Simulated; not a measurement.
# Angle-resolved view of the (100) face of fcc Pd (8-atom slab), part 3 of 3

How far below the vacuum do the levels of the (100) face of fcc Pd (8-atom slab) lie, and where along the normal do they sit? Spin–orbit coupling is left out of the bands unless a step names it.

From the literature, measured:
- Relaxation, change of first interlayer spacing d12 relative to bulk spacing, clean surface: 0.2 % (LEED I/V analysis; single crystal, flashed to 950 K and rapidly cooled in UHV; 150 K; Rapidly cleaned surface; best-fit LEED value described as negligible, no error bar given; measurement temperature not stated in this passage). “Effect of hydrogen on the atomic structure of Pd(001)”, 2004, arxiv:cond-mat/0411685.
- Core-level shift, Pd 3d5/2 surface component relative to bulk, towards lower binding energy: -0.4 eV (synchrotron XPS, photon energy 500 eV; clean sputtered and annealed Pd(100); from a two-component fit of overlapping peaks; overall resolution about 0.2 eV). “The pseudomorphic to bulk fcc phase transition of thin Ni films on Pd(100)”, 2004, arxiv:cond-mat/0401221.

DFT, PBEsol, plane-wave PAW, default files, scalar-relativistic.

So far, work function, upper face (eV): step 2 (relaxing the atoms) 5.21.

## Step 3: Layer-resolved bands, DOS and potential (continued)

Shapes are the site's partial DOS without matrix elements, which overweights lines from ligand s bands. The intensity, Pd L-beta2 by emission energy less the core level's binding energy, zero at the Fermi level; read off at these points:

emission energy less the core level's binding energy (eV), intensity, Pd L-beta2 (% of the unpolarised maximum) and a bar:
```
    -8.97        6.9 
    -8.68        7.7 
    -8.38        8.6 #
    -8.18        9.4 #
    -7.88       10.7 #
    -7.58       12.4 ##
    -7.28       14.4 ##
    -6.97       17.1 ###
    -6.78       19.2 ####
    -6.47       23.2 #####
    -6.17       28.4 #######
    -5.88       34.9 #########
    -5.58       42.8 ############
    -5.28       51.6 ##############
    -5.08       57.7 ################
    -4.78       66.5 ###################
    -4.47       74.3 ######################
    -4.17       80.8 ########################
    -3.88       86.1 ##########################
    -3.67       89.1 ##########################
    -3.38       93.0 ############################
    -3.08       96.3 #############################
    -2.77       98.6 ##############################
    -2.48       99.9 ##############################
    -2.38      100.0 ##############################
    -2.27      100.0 ##############################
    -1.98       99.2 ##############################
    -1.68       97.4 #############################
    -1.38       94.5 ############################
    -1.07       90.3 ###########################
    -0.78       84.5 #########################
    -0.57       79.6 #######################
    -0.28       70.8 #####################
     0.03       60.8 #################
     0.33       50.5 ##############
     0.62       41.1 ###########
     0.82       35.6 #########
     1.12       28.7 #######
     1.43       23.4 #####
```

Recipe: projected DOS times atomic cross section and asymmetry factor (unpolarised light, 54.7° from the beam), occupied states only, Fermi edge at 300 K, a Lorentzian width of 0.2 eV growing by 0 eV per eV of binding energy, and a resolution of 0.45 eV. Each atom is damped by exp[−depth/(λ cos θ)], θ = 75° from the normal, λ from the universal curve. Curves are cut 10 eV under the photon energy, above any shell that the free atom's threshold puts out of reach, or at the lower edge of the window: 9 eV at 21.2 eV, 9 eV at 100 eV, 9 eV at 1486.7 eV, 9 eV at 2150 eV and 9 eV at 8047.8 eV. A star in tables and legends marks shells that hold the states left over by the projection (6.4 % of the filled ones), a stand-in for orbitals that the files don't project on. Matrix elements of the solid and inelastic losses aren't modelled, nor non-dipole terms, which matter above 3 keV.

Share of each shell in the spectrum's area (%), by photon energy:

| shell | 21.2 eV | 100 eV | 1486.7 eV | 2150 eV | 8047.8 eV |
| --- | --- | --- | --- | --- | --- |
| Pd 4d | 99.9 | 99.6 | 99.7 | 99.6 | 98.6 |

Regions along c: top from 17.2 to 24.0 Å, middle from 10.5 to 16.2 Å.

States with weight above 0.08 nearest the zero at (½,0) of the zone, within the window kept, -7.2 to 2.2 eV (levels that the program groups as degenerate share a row):

| E (eV) | weight, total | weight, top | weight, middle |
| --- | --- | --- | --- |
| -1.16 | 2.00 | 0.27 | 1.05 |
| -0.78 | 2.00 | 0.69 | 0.43 |
| -0.74 | 2.00 | 0.62 | 0.56 |
| -0.33 | 2.00 | 0.72 | 0.39 |
| -0.11 | 2.00 | 0.39 | 0.88 |
| 0.02 | 2.00 | 0.40 | 0.91 |
| 0.24 | 2.00 | 0.00 | 0.84 |
| 0.26 | 2.00 | 1.00 | 0.00 |
| 0.28 | 2.00 | 0.00 | 2.00 |
| 0.61 | 2.00 | 1.00 | 0.00 |

States with weight above 0.08 nearest the zero at (0,½) of the zone, within the window kept, -7.2 to 2.2 eV (levels that the program groups as degenerate share a row):

| E (eV) | weight, total | weight, top | weight, middle |
| --- | --- | --- | --- |
| -1.98 | 2.00 | 0.60 | 0.58 |
| -1.84 | 2.00 | 0.58 | 0.56 |
| -1.08 | 2.00 | 0.63 | 0.59 |
| -1.05 | 2.00 | 0.33 | 0.92 |
| -0.58 | 2.00 | 0.56 | 0.76 |
| -0.27 | 2.00 | 0.45 | 0.78 |
| -0.21 | 2.00 | 0.71 | 0.39 |
| -0.03 | 2.00 | 0.48 | 0.76 |
| 1.27 | 2.00 | 0.38 | 0.89 |
| 1.86 | 2.00 | 0.50 | 0.87 |

States with weight above 0.08 nearest the zero at (½,½) of the zone, within the window kept, -7.2 to 2.2 eV (levels that the program groups as degenerate share a row):

| E (eV) | weight, total | weight, top | weight, middle |
| --- | --- | --- | --- |
| -1.98 | 2.00 | 0.60 | 0.58 |
| -1.84 | 2.00 | 0.58 | 0.56 |
| -1.08 | 2.00 | 0.63 | 0.59 |
| -1.05 | 2.00 | 0.33 | 0.92 |
| -0.58 | 2.00 | 0.56 | 0.76 |
| -0.27 | 2.00 | 0.45 | 0.78 |
| -0.21 | 2.00 | 0.71 | 0.39 |
| -0.03 | 2.00 | 0.48 | 0.76 |
| 1.27 | 2.00 | 0.38 | 0.89 |
| 1.86 | 2.00 | 0.50 | 0.87 |

The largest force component on a free atom is 0.008 eV/Å, so the atoms are at rest for these settings too. At the Fermi level the DOS is 18.20 states/eV a cell, and on the broadened curves Pd 4d holds 95 % of the total there.

## Step 4: What came out

| Property | Result |
| --- | --- |
| work function | 5.22 eV |
| Pd 4d centre of the filled part above −10 eV, from the plotted curve, middle | -2.62 eV |
| Pd 4d centre of the filled part above −10 eV, from the plotted curve, layer 1 | -2.06 eV |
| Pd 4d centre of the filled part above −10 eV, from the plotted curve, layer 3 | -2.67 eV |

**Reading.** The Fermi level of the (100) face of fcc Pd (8-atom slab) lies 5.22 eV below the vacuum. Only the strongest levels a point were stored, too few to count surface states. At 21.2 eV the valence spectrum has its highest listed peaks within 8.55 eV at 0.9 eV (Pd 4d), 2.5 eV (Pd 4d) and 3.5 eV (Pd 4d). At 1486.7 eV the valence spectrum has its highest listed peaks within 8.55 eV at 1.2 eV (Pd 4d), 2.6 eV (Pd 4d) and 4.3 eV (Pd 4d). The shell named is the one with most of the intensity, cross sections included, not always the one with most states there. No difference from the measured values is worked out, since they weren't matched one to one with these outputs. Small or evenly spaced maxima in the DOS and spectra can be ripples of the k-mesh or the slab's few quantum-well levels. Spin–orbit coupling is left out, which matters for the heavy atoms here. The slab's own atoms span 13.4 Å, so bulk bands appear as a few quantum-well levels, and states of the two faces can mix.

Measured cost of the runs behind these results (PBEsol, Pd, 8 atoms, cutoff 420 eV), all on 4 threads of Intel Xeon Platinum 8488C (Sapphire Rapids), shared host:

| run | k-mesh | wall time |
| --- | --- | --- |
| relaxation of atoms | 16×16×1 | 46 s |
| SCF, states at listed k-points, fields at the nuclei and DOS | 18×18×1 | 30 s |

[Logs are printed without paths, hosts, clocks, repeated set-up lines and the standing remarks that a program may print on its own settings, such as how far it seeks lower states.]

[Hosts, paths, dates, database ids (printed as entryN), source tags and the programs' standing remarks are cut or masked in the printed files.]

[Maps of the electrostatic potential energy from the program leave out the sawtooth potential of an applied field or a dipole correction, so their vacuum need not be flat; work functions include it.]
